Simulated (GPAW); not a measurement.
**Cost against accuracy in the optics of MoI2O2 (model structure)**

Aim: to see which settings the spectrum of MoI2O2 (model structure) depends on, and what each costs. The cell was made here by substitution or stacking, whether or not such a phase is known. The cell given below was relaxed beforehand with the unnamed code.

Program: GPAW 26.7.0. Level of theory: DFT, PBE, plane-wave PAW (GPAW data sets), scalar-relativistic, RPA, optical limit. Results are calculated unless marked as measured.

Report form: the programs' logs are mostly left out.

## (1) Starting point

The cell holds 5 atoms: 2 I, 1 Mo and 2 O. Cell: a = 3.801 Å, b = 3.802 Å, c = 21.345 Å, α = 90.0°, β = 90.0°, γ = 90.0°. All W replaced by Mo in a single layer of WI2O2. Vacuum lies along c.

## (2) Ground state

First the ground state: is it a metal or has it a gap?

This step: DFT, PBE, plane-wave PAW (GPAW data sets), scalar-relativistic, ground state (GPAW 26.7.0).

File gs.py:

```python
from ase import Atoms
from ase.dft.bandgap import bandgap
from gpaw import GPAW, PW, FermiDirac

atoms = Atoms(['I', 'I', 'Mo', 'O', 'O'],
              cell=[[3.80148353, 0.00000000, 0.00000000],
                    [0.00000000, 3.80157372, 0.00000000],
                    [0.00000000, 0.00000000, 21.34500075]],
              scaled_positions=[[1.00000000, 1.00000000, 0.62837344],
                                [0.00000000, 0.00000000, 0.37162656],
                                [0.00000000, 0.00000000, 0.50000000],
                                [0.50000000, 1.00000000, 0.50000000],
                                [0.00000000, 0.50000000, 0.50000000]],
              pbc=[True, True, False])
atoms.calc = GPAW(mode=PW(450), xc='PBE', kpts={'size': (6, 6, 1), 'gamma': True},
                  occupations=FermiDirac(0.05), maxiter=150, txt='gs.txt')
print('energy (eV)', atoms.get_potential_energy())
print('Fermi level (eV)', atoms.calc.get_fermi_level())
print('valence electrons', atoms.calc.get_number_of_electrons())
print('gap (eV)', bandgap(atoms.calc, output=None)[0])
print('direct gap (eV)', bandgap(atoms.calc, direct=True, output=None)[0])
atoms.calc.write('gs.gpw')
```

Started as:

```sh
> OMP_NUM_THREADS=1 python gs.py
```

Run time: 47 s. Hardware: 1 thread of Arm Neoverse V2, shared host; peak memory 0.27 GiB.

Read-outs, printed or worked out from the files:

* energy: -28.49 eV
* Fermi energy: -1.626 eV
* electrons: 40

There are states at the Fermi level within the smearing, so the occupations stay smeared and the carriers get a Drude term.

## (3) Bands for the response

At the fixed density, many empty bands are solved on the mesh of the response, since the spectrum sums over them.

This step: DFT, PBE, plane-wave PAW (GPAW data sets), scalar-relativistic, bands at fixed density (GPAW 26.7.0).

File nscf.py:

```python
from ase.dft.bandgap import bandgap
from gpaw import GPAW, FermiDirac

calc = GPAW('gs.gpw').fixed_density(kpts={'size': (18, 18, 1), 'gamma': True}, nbands=55, convergence={'bands': 49},
                                    occupations=FermiDirac(0.05), txt='nscf.txt')
print('gap (eV)', bandgap(calc, output=None)[0])
print('direct gap (eV)', bandgap(calc, direct=True, output=None)[0])
calc.write('full.gpw', mode='all')
```

Started as:

```sh
> OMP_NUM_THREADS=1 python nscf.py
```

Wall time 9.7 min (1 thread); peak memory 0.99 GiB.

## (4) Dielectric function, RPA

Transitions between filled and empty bands, summed over the zone, give the optical response, so mesh, band count and broadening shape it.

The induced potential is part of this response.

This step: DFT, PBE, plane-wave PAW (GPAW data sets), scalar-relativistic, RPA, optical limit (GPAW 26.7.0).

File df.py:

```python
from gpaw.response.df import DielectricFunction

df = DielectricFunction('full.gpw', frequencies={'type': 'nonlinear', 'domega0': 0.03, 'omega2': 8},
                        ecut=80,
                        eta=0.2,
                        nbands=49,
                        truncation='2D',
                        rate=0.05,
                        txt='df.txt')
for direction in ['x', 'y', 'z']:
    df.get_polarizability(xc='RPA', direction=direction, filename=f'df_{direction}.csv')
```

Started as:

```sh
> OMP_NUM_THREADS=1 python df.py
```

Wall time 5 min (1 thread); peak memory 6 GiB.

This step gave:

- strongest absorbance peak: 1.317 eV
- peak absorbance: 14.96 %

Absorbance of the free sheet, E ∥ x or y against photon energy; read off at these points:

```csv
photon energy (eV),"absorbance of the free sheet, E ∥ x or y (%)"
0.500,1.32
0.750,1.83
1.000,5.35
1.250,14.2
1.314,15.0
1.500,11.3
1.750,8.32
2.000,5.43
2.250,3.86
2.500,3.57
2.750,3.09
3.000,3.33
3.250,3.00
3.500,3.36
3.750,3.26
4.000,3.73
4.250,3.93
4.500,4.30
4.750,3.71
5.000,3.44
5.250,3.66
5.500,4.29
5.750,4.88
6.000,4.68
6.250,4.09
6.500,4.21
6.750,4.34
7.000,5.35
7.250,6.67
7.500,7.01
7.750,7.81
8.000,9.39
8.250,10.4
8.500,10.8
8.750,11.0
9.000,11.2
9.153,11.6
9.250,11.5
```

The most distinct maxima of the absorbance of the free sheet, E ∥ x or y lie at 1.31 and 9.15 eV, the highest at 1.31 eV.

## (5) Broadening, 0.3 eV

Only the lines' width or shape changes, not the transitions.

Changes to df.py since step 4:

```diff
@@ -4,3 +4,3 @@
                         ecut=80,
-                        eta=0.2,
+                        eta=0.3,
                         nbands=49,
@@ -9,3 +9,3 @@
                         txt='df.txt')
-for direction in ['x', 'y', 'z']:
+for direction in ['x']:
     df.get_polarizability(xc='RPA', direction=direction, filename=f'df_{direction}.csv')
```

Started as:

```sh
> OMP_NUM_THREADS=1 python df.py
```

Wall time 3.4 min (1 thread); peak memory 6 GiB.

Read-outs, printed or worked out from the files:

```
strongest absorbance peak : 1.349 eV
peak absorbance           : 11.54 %
```

The runs together. Absorbance of the free sheet against photon energy; read off at these points:

```csv
photon energy (eV),base run (%),"broadening, 0.3 eV (%)"
0.500,1.32,1.42
0.750,1.83,2.20
1.000,5.35,5.42
1.250,14.2,10.8
1.314,15.0,11.5
1.348,14.8,11.5
1.500,11.3,10.4
1.750,8.32,8.11
2.000,5.43,5.92
2.250,3.86,4.45
2.500,3.57,3.88
2.750,3.09,3.49
3.000,3.33,3.43
3.250,3.00,3.28
3.500,3.36,3.41
3.750,3.26,3.47
4.000,3.73,3.73
4.250,3.93,3.96
4.500,4.30,4.12
4.750,3.71,3.83
5.000,3.44,3.66
5.250,3.66,3.83
5.500,4.29,4.29
5.750,4.88,4.70
6.000,4.68,4.63
6.250,4.09,4.34
6.500,4.21,4.40
6.750,4.34,4.68
7.000,5.35,5.49
7.250,6.67,6.48
7.500,7.01,7.05
7.750,7.81,7.87
8.000,9.39,9.07
8.250,10.4,9.97
8.500,10.8,10.4
8.750,11.0,10.7
9.000,11.2,11.0
9.153,11.6,11.1
9.250,11.5,11.1
```

The strongest peak goes from 1.32 to 1.35 eV, at about the same cost with the bands' step included (this step alone took 3.4 min, against 5 min). The two runs hold different numbers of directions, so their times don't compare closely.

## (6) Carrier damping, 0.4 eV

The carriers' scattering rate is a typed number in the Drude term.

Changes to df.py since step 5:

```diff
@@ -4,6 +4,6 @@
                         ecut=80,
-                        eta=0.3,
+                        eta=0.2,
                         nbands=49,
                         truncation='2D',
-                        rate=0.05,
+                        rate=0.4,
                         txt='df.txt')
```

Started as:

```sh
> OMP_NUM_THREADS=1 python df.py
```

Run time: 3.5 min. Hardware: 1 thread; peak memory 6 GiB.

This step gave:

* strongest absorbance peak: 1.315 eV
* peak absorbance: 15.40 %

The runs together. Absorbance of the free sheet against photon energy; read off at these points:

```csv
photon energy (eV),base run (%),"carrier damping, 0.4 eV (%)"
0.50,1.32,-
1.00,5.35,-
1.31,14.9,15.4
1.50,11.3,11.7
2.00,5.43,5.70
2.50,3.57,3.76
3.00,3.33,3.46
3.50,3.36,3.46
4.00,3.73,3.80
4.50,4.30,4.35
5.00,3.44,3.49
5.50,4.29,4.33
6.00,4.68,4.72
6.50,4.21,4.23
7.00,5.35,5.37
7.50,7.01,7.03
8.00,9.39,9.40
8.50,10.8,10.8
9.00,11.2,11.2
9.15,11.6,11.6
```

The strongest peak stays at 1.32 eV, at about the same cost with the bands' step included (this step alone took 3.5 min, against 5 min). The two runs hold different numbers of directions, so their times don't compare closely.

## (7) Fewer bands

Against step 4, at the same geometry, the band count changes.

How many empty bands does the window need?

Changes to df.py since step 6:

```diff
@@ -5,5 +5,5 @@
                         eta=0.2,
-                        nbands=49,
+                        nbands=29,
                         truncation='2D',
-                        rate=0.4,
+                        rate=0.05,
                         txt='df.txt')
```

Started as:

```sh
> OMP_NUM_THREADS=1 python df.py
```

Wall time 2.5 min (1 thread); peak memory 5.9 GiB.

Numbers from this step:

* strongest absorbance peak: 1.317 eV
* peak absorbance: 14.99 %

The runs together. The absorbance of the free sheet by photon energy; read off at these points:

```csv
photon energy (eV),base run (%),fewer bands (%)
0.50,1.32,1.32
1.00,5.35,5.34
1.31,14.9,15.0
1.50,11.3,11.4
2.00,5.43,5.46
2.50,3.57,3.53
3.00,3.33,3.26
3.50,3.36,3.27
4.00,3.73,3.60
4.50,4.30,4.14
5.00,3.44,3.27
5.50,4.29,-
6.00,4.68,-
6.50,4.21,-
7.00,5.35,-
7.50,7.01,-
8.00,9.39,-
8.50,10.8,-
9.00,11.2,-
9.15,11.6,-
```

The strongest peak stays at 1.32 eV, at about the same cost with the bands' step included (this step alone took 2.5 min, against 5 min). The two runs hold different numbers of directions, so their times don't compare closely.

## (8) Coarser mesh, 6×6×1

The spectrum is a sum over the zone, so the mesh is the first thing to converge.

This step: DFT, PBE, plane-wave PAW (GPAW data sets), scalar-relativistic, bands at fixed density (GPAW 26.7.0).

Changes to nscf.py since step 3:

```diff
@@ -3,3 +3,3 @@
 
-calc = GPAW('gs.gpw').fixed_density(kpts={'size': (18, 18, 1), 'gamma': True}, nbands=55, convergence={'bands': 49},
+calc = GPAW('gs.gpw').fixed_density(kpts={'size': (6, 6, 1), 'gamma': True}, nbands=55, convergence={'bands': 49},
                                     occupations=FermiDirac(0.05), txt='nscf.txt')
```

Started as:

```sh
> OMP_NUM_THREADS=1 python nscf.py
```

Wall time 1.8 min (1 thread); peak memory 0.35 GiB.

## (9) Dielectric function on the coarser mesh, 6×6×1

A change of the response mesh tests the sum over the zone.

This step: DFT, PBE, plane-wave PAW (GPAW data sets), scalar-relativistic, RPA, optical limit (GPAW 26.7.0).

Changes to df.py since step 7:

```diff
@@ -5,3 +5,3 @@
                         eta=0.2,
-                        nbands=29,
+                        nbands=49,
                         truncation='2D',
```

Started as:

```sh
> OMP_NUM_THREADS=1 python df.py
```

Wall time 1.7 min (1 thread); peak memory 5.9 GiB.

The sum runs over mesh points 0.28 Å⁻¹ apart with no interpolation, so peaks are partly noise of the mesh, and the Drude plasma energy, a sum over the Fermi surface, isn't converged.

The absorbance of the free sheet has structure finer than the step of the table below, so its rows give means over 0.25 eV, whole bins alone (the curve runs from 0.305 to 9.48 eV). Peaks (eV: height): base run 1.314: 15.0, 9.153: 11.6; dielectric function on the coarser mesh, 6×6×1 1.280: 24.0, 5.615: 6.01, 7.097: 9.29, 9.153: 11.4.

The runs together. Table of absorbance of the free sheet by photon energy; means over each step:

```csv
photon energy (eV),base run (%),"dielectric function on the coarser mesh, 6×6×1 (%)"
0.50,1.38,3.12
0.75,1.94,3.91
1.00,5.72,11.1
1.25,13.4,22.4
1.50,11.5,15.0
1.75,8.29,7.10
2.00,5.53,4.64
2.25,3.91,3.94
2.50,3.56,3.42
2.75,3.16,3.09
3.00,3.27,4.19
3.25,3.04,4.57
3.50,3.31,3.31
3.75,3.32,3.14
4.00,3.69,3.64
4.25,3.97,4.51
4.50,4.24,4.51
4.75,3.74,4.59
5.00,3.45,4.79
5.25,3.67,4.26
5.50,4.29,5.49
5.75,4.85,5.23
6.00,4.67,3.93
6.25,4.14,3.52
6.50,4.19,3.30
6.75,4.38,4.56
7.00,5.38,7.97
7.25,6.60,8.24
7.50,7.03,5.96
7.75,7.87,6.51
8.00,9.36,8.06
8.25,10.4,8.65
8.50,10.8,9.65
8.75,11.0,10.1
9.00,11.3,10.4
9.25,11.5,10.9
```

## (10) Summary of results

| Quantity | Value |
| --- | --- |
| strongest absorbance peak | 1.32 eV |
| peak absorbance | 15.0 % |

**Reading.** In the base run the highest peak of the absorbance, the carriers’ rise at the lowest energies apart, is 15.0 % of normally incident light, at 1.32 eV (E ∥ x, up to 9 eV). The carriers' damping of 0.05 eV is typed, not computed; it shapes the response at the lowest energies. The run has no spin polarisation; magnetic order or correlation, untested here, could change the spectrum. Spin-orbit coupling is left out although heavy atoms are present. The sum runs over mesh points, so small or evenly spaced maxima can still be ripples of the mesh. The curves end at 9 eV, about where the summed bands run out. GPAW gives the polarisability directly, with the Coulomb interaction cut off across the sheet. In this version of GPAW the matrix elements of the optical limit are incomplete, which can lower ε − 1 by up to a tenth where first-row anions or d states rule, and shift it by more in d metals. GPAW's carrier term has the form −ωp²/(ω + i·rate)², which damps like twice the rate and fails at low energy, so the curves leave the lowest energies out.

[Machine, clock and banner lines and Python warnings are left out of the logs.]

[Logs are printed without paths, hosts, clocks, repeated set-up lines and the standing remarks that a program may print on its own settings, such as how far it seeks lower states.]

[Hosts, paths, dates, database ids (printed as entryN), source tags and the programs' standing remarks are cut or masked in the printed files.]
